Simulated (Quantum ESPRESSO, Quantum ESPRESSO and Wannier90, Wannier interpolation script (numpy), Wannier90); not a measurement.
# Strain and the Hall conductivities of AlNi

Aim: follow the Hall conductivities of AlNi as the cell is strained.

Calculated with Quantum ESPRESSO and Wannier90; PBE, plane waves, spinors with spin–orbit coupling; Wannier interpolation.

The database entry behind the starting cell differs from later determinations by our own check (about 0.2 % short), so it need not match the best structure at ambient conditions.

## Step 1: The starting structure

Symmetry: Pm-3m, No. 221, cubic system. The conventional cell has a = 2.881 Å, b = 2.881 Å, c = 2.881 Å, α = 90.00°, β = 90.00°, γ = 90.00°. Nearest to Al lie 8 Ni at 2.50 Å. Nearest to Ni lie 8 Al at 2.50 Å. Farther neighbours are not listed.

The cell is taken from the Crystallography Open Database. 

## Step 2: Self-consistent run, Quantum ESPRESSO

A spin Hall current needs spin–orbit coupling here, so the states are spinors from the start. The run fixes the density and the energy scale for the windows of the Wannier step.

Input file scf.in:

```
&control
  calculation = 'scf', prefix = 'w', outdir = './tmp', pseudo_dir = './pseudo'
/
&system
  ibrav = 0, nat = 2, ntyp = 2
  ecutwfc = 83
  occupations = 'smearing', smearing = 'fd', degauss = 0.003675
  nbnd = 37
  noncolin = .true., lspinorb = .true.
/
&electrons
  conv_thr = 1e-09, mixing_beta = 0.4, mixing_mode = 'plain', electron_maxstep = 100
/
CELL_PARAMETERS angstrom
 2.88100000 0.00000000 0.00000000
 0.00000000 2.88100000 0.00000000
 0.00000000 0.00000000 2.88100000
ATOMIC_SPECIES
 Al 1.0 Al.upf
 Ni 1.0 Ni.upf
ATOMIC_POSITIONS crystal
 Al 0.00000000 0.00000000 0.00000000
 Ni 0.50000000 0.50000000 0.50000000
K_POINTS automatic
 7 7 7 0 0 0
```

Started as:

```bash
> OMP_NUM_THREADS=1 mpirun -n 8 pw.x -nk 8 -in scf.in > scf.out
```

The program printed:

```text
[excerpt: banner, timings and solver notes left out]
Program PWSCF v.7.5 starts
     bravais-lattice index     =            0
     lattice parameter (alat)  =       5.4443  a.u.
     unit-cell volume          =     161.3713 (a.u.)^3
     number of atoms/cell      =            2
     number of atomic types    =            2
     number of electrons       =        21.00
     number of Kohn-Sham states=           37
[...]
Called by electrons:
     Called by c_bands:
     Called by *egterg:
     Called by h_psi:
                                        0.00s GPU  (     118 calls)
     General routines
     Parallel routines
=------------------------------------------------------------------------------=
   JOB DONE.
=------------------------------------------------------------------------------=
=------------------------------------------------------------------------------=
   JOB DONE.
=------------------------------------------------------------------------------=
[key lines of the parts left out:]
!    total energy              =    -340.26574500 Ry
the Fermi energy is    14.3239 ev
convergence has been achieved in  10 iterations
```

Elapsed: 5.7 s, on 8 MPI ranks of Intel Xeon at 2.60GHz (Ice Lake), shared host; 43 s of CPU time.

Read from the output:

```yaml
fermi_energy: 14.32 eV
```

The run, held to time reversal, converged; its Fermi energy lies at 14.32 eV on this program's zero.

## Step 3: Non-self-consistent run

This interface needs every point of a uniform mesh, without symmetry, and many empty states for the outer window.

Input file nscf.in:

```
&control
  calculation = 'nscf', prefix = 'w', outdir = './tmp', pseudo_dir = './pseudo', verbosity = 'low'
/
&system
  ibrav = 0, nat = 2, ntyp = 2
  ecutwfc = 83
  occupations = 'smearing', smearing = 'fd', degauss = 0.003675
  nbnd = 62
  noncolin = .true., lspinorb = .true.
  nosym = .true., noinv = .true.
/
&electrons
  conv_thr = 1e-09, mixing_beta = 0.4, mixing_mode = 'plain', electron_maxstep = 100, diago_full_acc = .true.
/
CELL_PARAMETERS angstrom
 2.88100000 0.00000000 0.00000000
 0.00000000 2.88100000 0.00000000
 0.00000000 0.00000000 2.88100000
ATOMIC_SPECIES
 Al 1.0 Al.upf
 Ni 1.0 Ni.upf
ATOMIC_POSITIONS crystal
 Al 0.00000000 0.00000000 0.00000000
 Ni 0.50000000 0.50000000 0.50000000
K_POINTS crystal
125
 0.0000000000 0.0000000000 0.0000000000 0.00800000
 0.0000000000 0.0000000000 0.2000000000 0.00800000
 0.0000000000 0.0000000000 0.4000000000 0.00800000
 ... (the rest of the uniform mesh)
```

Started as:

```bash
> OMP_NUM_THREADS=1 mpirun -n 8 pw.x -nk 8 -in nscf.in > nscf.out
```

The program printed:

```text
[excerpt: banner, timings and solver notes left out]
[banner, memory and clock lines left out]
     bravais-lattice index     =            0
     lattice parameter (alat)  =       5.4443  a.u.
     unit-cell volume          =     161.3713 (a.u.)^3
     number of atoms/cell      =            2
     number of atomic types    =            2
     number of electrons       =        21.00
     number of Kohn-Sham states=           62
     kinetic-energy cutoff     =      83.0000  Ry
     charge density cutoff     =     332.0000  Ry
[...]
Dense  grid:    16519 G-vectors     FFT dimensions: (  32,  32,  32)
     The potential is recalculated from file :
     ./tmp/w.save/charge-density
     Starting wfcs are   28 randomized atomic wfcs +   34 random wfcs
     Band Structure Calculation
     End of band structure calculation
     Number of k-points >= 100: set verbosity='high' to print the bands.
     the Fermi energy is    14.0814 ev
     (compare with:    14.3239 eV, computed in scf)
     XML data file, pseudopotentials, collected wavefunctions
                                        0.00s GPU  (     548 calls)
                                        0.00s GPU  (     548 calls)
```

Wall time 28 s (8 MPI ranks).

## Step 4: Overlaps, projections and spin matrices

Overlaps between neighbouring points give spreads and the position operator; the spin matrices serve the spin current.

Input file pw2wan.in:

```
&inputpp
  outdir = './tmp', prefix = 'w', seedname = 'w'
  write_mmn = .true., write_amn = .true., write_spn = .true., spn_formatted = .true.
/
```

Started as:

```bash
> OMP_NUM_THREADS=1 mpirun -n 8 pw2wannier90.x -in pw2wan.in > pw2wannier90.out
```

The program printed:

```text
[excerpt: banner, timings and solver notes left out]
[banner, memory and clock lines left out]
     Reading nscf_save data
     ./tmp/w.save/
     IMPORTANT: XC functional enforced from input :
     Exchange-correlation= PBE
                           (   1   4   3   4   0   0   0)
     Any further DFT definition will be discarded
     Please, verify this is what you really want
     Reading collected, re-writing distributed wavefunctions
      Spin CASE ( non-collinear )
  Wannier mode is: standalone
  -----------------
  *** Reading nnkp
  -----------------
[...]
0.000000    0.000000    0.000000  1  1  1    1.000000
[... cut ...]
  *** Compute  A projections
  Number of local k points =      125
  AMN calculated
  ---------------
  *** Compute  M
  ---------------
  Number of local k points =      125
  MMN calculated
  ------------------
  *** Compute  Spin
  ------------------
  Number of local k points =      125
  SPIN calculated
  *** Orbital terms are not computed
  *** SHC terms are not computed
  ----------------
  *** Write bands
  ----------------
  *** Plot info is not printed
  *** Parity info is not printed
  ------------
  *** Stop pp
  ------------
     Internal routines:
     Internal routines:
```

Wall time 13 s (8 MPI ranks).

## Step 5: Subspace and localisation

Wannier90 first disentangles the subspace, then fixes the gauge.

Input file w.win:

```
num_wann = 26
num_bands = 54
exclude_bands = 1-8
dis_win_max = 51.9
dis_froz_max = 17.32
dis_num_iter = 200
dis_conv_tol = 1e-7
dis_mix_ratio = 0.8
num_iter = 200
conv_tol = 1e-6
conv_window = 4
num_print_cycles = 50
guiding_centres = true
spinors = true
spn_formatted = true
write_u_matrices = true
begin projections
f=0.000000,0.000000,0.000000:s;p
f=0.500000,0.500000,0.500000:s;p;d
end projections
begin unit_cell_cart
ang
 2.88100000 0.00000000 0.00000000
 0.00000000 2.88100000 0.00000000
 0.00000000 0.00000000 2.88100000
end unit_cell_cart
begin atoms_frac
Al 0.00000000 0.00000000 0.00000000
Ni 0.50000000 0.50000000 0.50000000
end atoms_frac
mp_grid = 5 5 5
begin kpoints
 0.0000000000 0.0000000000 0.0000000000
 0.0000000000 0.0000000000 0.2000000000
 0.0000000000 0.0000000000 0.4000000000
 ... (the rest of the uniform mesh)
end kpoints
```

Started as:

```bash
> OMP_NUM_THREADS=1 mpirun -n 8 wannier90.x w > wannier90.out
```

The program printed:

```text
[excerpt: banners, tables of k-points and intermediate centres left out]
                                    SYSTEM
                                    ------
                              Lattice Vectors (Ang)
                    a_1     2.881000   0.000000   0.000000
                    a_2     0.000000   2.881000   0.000000
                    a_3     0.000000   0.000000   2.881000
                   Unit Cell Volume:      23.91276  (Ang^3)
                        Reciprocal-Space Vectors (Ang^-1)
                    b_1     2.180904   0.000000   0.000000
[...]
 All done: wannier90 exiting
```

Read from the output:

```yaml
gauge_invariant_spread: 18.27 Å²
diagonal_spread: 0.02210 Å²
off_diagonal_spread: 5.576 Å²
total_spread: 23.86 Å²
```

Interpolated by postw90 (geninterp) along a path through the zone, the model misses the run's bands near the Fermi energy by 58 meV r.m.s. (229 meV at most).

## Step 6: Sums over the zone

Now the model is summed over the zone. Several meshes show the convergence; the finer ones use the symmetry of the state to skip equivalent points.

A script takes Wannier90's subspace and gauge as they are, with no iterations of its own, and reads the exact spin matrices. Pairs of states closer than 0.02 eV are damped in the spin and orbital sums (the key broadening serves the optics alone). Meshes are rounded to multiples of the Wannier mesh, and the results are averaged over the point group, which imposes its zeros and equalities. 

Input file berry.in:

```
seed = w
model = wannier90
reduce_mesh = true
fermi_energy = 14.32387
temperature = 300
threads = 8
electrons = 13
meshes = 35 35 35  75 75 75  110 110 110
outer_window = 2.8 51.9
frozen_window = 2.8 17.32
broadening = 0.1
```

Started as:

```bash
> python berry.py berry.in
```

The program printed:

```text
Wannier interpolation of Berry-phase quantities

 bands 54, functions 26, k-points 125 (5 5 5), neighbours 6
 states in the outer window: 46 to 52; frozen: 12 to 16
 subspace: Omega_I = 18.2652 A^2 [...]; least singular value of the projections 3.93e-01; [...]; share on the trial orbitals 0.9566
 total spread 23.8633 A^2
   n      centre (A)                     spread (A^2)
   1   -0.4536   -0.2316   -0.2257     1.2067
   2   -0.3599    0.3567   -0.2330     1.2064
   3   -0.0046   -0.0816    0.5470     1.2076
   4   -0.0341    0.0345    0.5504     1.2077
   5    0.4662   -0.2159   -0.2140     1.2058
   6    0.5205    0.1193   -0.1503     1.2066
[...]
sums are averaged over 96 operations of the point group (48 with time reversal)
 Fermi level of the model for 13 electrons at 300 K: 14.1339 eV (-190 meV from the typed one)
 model ready after 4 s

 anomalous Hall conductivity at the Fermi level (S/cm)
   mesh            T = 0: yz          zx          xy    |  T: yz          zx          xy       seconds   points summed
   35   35   35          0.0         0.0         0.0  |         0.0         0.0         0.0       8.7     42875
   75   75   75          0.0         0.0         0.0  |         0.0         0.0         0.0       3.8     15000
  110  110  110          0.0         0.0         0.0  |         0.0         0.0         0.0       8.5     45500
 mesh 35 35 35: spin Hall z:xy x:yz y:zx     161.1     161.1     161.1; orbital     477.2     477.2     477.2; Nernst   0.000   0.000   0.000
 mesh 75 75 75: spin Hall z:xy x:yz y:zx     151.2     151.2     151.2; orbital     496.4     496.4     496.4; Nernst   0.000   0.000   0.000
 mesh 110 110 110: spin Hall z:xy x:yz y:zx     163.2     163.2     163.2; orbital     473.1     473.1     473.1; Nernst   0.000   0.000   0.000
 largest part removed by the averaging on the shifted mesh 35 35 35 (noise of model and mesh): ahc 5, shc 35, ohc 124

 at the Fermi level, T = 300 K: states below 13.000, density of states 0.946 /eV a cell
[...]
plasma energies xx yy zz (eV):    6.755    6.755    6.755
[...]
spin Hall conductivity ((hbar/e) S/cm); rows current, columns field
   x         0.0        0.0        0.0
             0.0        0.0      163.2
             0.0     -163.2        0.0
   y         0.0        0.0     -163.2
             0.0        0.0        0.0
           163.2        0.0        0.0
   z         0.0      163.2        0.0
          -163.2        0.0        0.0
             0.0        0.0        0.0
 orbital (atom-centred) Hall conductivity ((hbar/e) S/cm); rows current, columns field
   x         0.0        0.0        0.0
             0.0        0.0      473.1
             0.0     -473.1        0.0
   y         0.0        0.0     -473.1
             0.0        0.0        0.0
           473.1        0.0        0.0
   z         0.0      473.1        0.0
          -473.1        0.0        0.0
             0.0        0.0        0.0
[...]
done after 25 s
```

Run time: 25 s. Hardware: 8 threads; peak memory 0.41 GiB.

The model misses the run's bands near the Fermi energy by more than 50 meV r.m.s. or 400 meV, so its sums are not taken as properties.

Numbers from this step:

```yaml
least_singular_value_of_the_projections: 0.3933
miss_along_the_path_near_the_fermi_energy_r_m_s: 0.0584 eV
miss_along_the_path_near_the_fermi_energy_largest: 0.2289 eV
```

## Step 7: SCF on spinors, Quantum ESPRESSO

The cell is changed (axial strain -0.040, counted from the unstrained cell), and the chain is run anew.

The cell differs from the one that the last finished run ended in (a 2.881 → 2.940 Å, b 2.881 → 2.940 Å, c 2.881 → 2.766 Å).

scf.in: that of step 2 with these lines changed.

```diff
@@ -14,5 +14,5 @@
 CELL_PARAMETERS angstrom
- 2.88100000 0.00000000 0.00000000
- 0.00000000 2.88100000 0.00000000
- 0.00000000 0.00000000 2.88100000
+ 2.94040831 0.00000000 0.00000000
+ 0.00000000 2.94040831 0.00000000
+ 0.00000000 0.00000000 2.76576000
 ATOMIC_SPECIES
@@ -24,2 +24,2 @@
 K_POINTS automatic
- 7 7 7 0 0 0
+ 7 7 8 0 0 0
```

Started as:

```bash
> OMP_NUM_THREADS=1 mpirun -n 8 pw.x -nk 8 -in scf.in > scf.out
```

The program printed:

```text
[excerpt: banner, timings and solver notes left out]
[banner, memory and clock lines left out]
     bravais-lattice index     =            0
     lattice parameter (alat)  =       5.5566  a.u.
     unit-cell volume          =     161.3713 (a.u.)^3
     number of atoms/cell      =            2
     number of atomic types    =            2
     number of electrons       =        21.00
     number of Kohn-Sham states=           37
[...]
The total energy is F=E-TS. E is the sum of the following terms:
     one-electron contribution =    -233.87737547 Ry
     hartree contribution      =     128.08689584 Ry
     xc contribution           =     -45.17598735 Ry
     ewald contribution        =    -189.29614116 Ry
     convergence has been achieved in  10 iterations
     XML data file, charge density, pseudopotentials, collected wavefunctions
                                        0.00s GPU  (     263 calls)
                                        0.00s GPU  (     263 calls)
[key lines of the parts left out:]
!    total energy              =    -340.26317787 Ry
the Fermi energy is    14.2060 ev
```

Elapsed: 14 s, on 8 MPI ranks.

Read from the output:

```yaml
fermi_energy: 14.21 eV
```

The run, held to time reversal, converged; its Fermi energy lies at 14.21 eV on this program's zero.

## Step 8: Subspace and localisation

Wannier90 is run for this member, with up to 200 localisation steps.

w.win: that of step 5 with these lines changed.

```diff
@@ -3,4 +3,4 @@
 exclude_bands = 1-8
-dis_win_max = 51.9
-dis_froz_max = 17.32
+dis_win_max = 52.04
+dis_froz_max = 17.21
 dis_num_iter = 200
@@ -22,5 +22,5 @@
 ang
- 2.88100000 0.00000000 0.00000000
- 0.00000000 2.88100000 0.00000000
- 0.00000000 0.00000000 2.88100000
+ 2.94040831 0.00000000 0.00000000
+ 0.00000000 2.94040831 0.00000000
+ 0.00000000 0.00000000 2.76576000
 end unit_cell_cart
```

Started as:

```bash
> OMP_NUM_THREADS=1 mpirun -n 8 wannier90.x w > wannier90.out
```

The program printed:

```text
[excerpt: banners, tables of k-points and intermediate centres left out]
                                    SYSTEM
                                    ------
                              Lattice Vectors (Ang)
                    a_1     2.940408   0.000000   0.000000
                    a_2     0.000000   2.940408   0.000000
                    a_3     0.000000   0.000000   2.765760
                   Unit Cell Volume:      23.91276  (Ang^3)
                        Reciprocal-Space Vectors (Ang^-1)
                    b_1     2.136841   0.000000   0.000000
[...]
 All done: wannier90 exiting
```

Numbers from this step:

| Property | Result |
| --- | --- |
| gauge-invariant spread | 18.14 Å² |
| diagonal spread | 4.82e-6 Å² |
| off-diagonal spread | 11.59 Å² |
| total spread | 29.74 Å² |

Interpolated by postw90 (geninterp) along a path through the zone, the model misses the run's bands near the Fermi energy by 39 meV r.m.s. (122 meV at most).

(Continued in part 2 of 2.)

[Logs and program files are shortened in this print: banners, set-up blocks, solver, clock and traceback lines can be left out without a mark of their own.]

[Logs are printed without paths, hosts, clocks, repeated set-up lines and the standing remarks that a program may print on its own settings, such as how far it seeks lower states.]

[Hosts, paths, dates, database ids (printed as entryN), source tags and the programs' standing remarks are cut or masked in the printed files.]

[Where a cell is said to come from a database of computed structures, the database is the Materials Project.]

[Lattice constants of own cells that a recipe calls measured were typed without a cited source.]
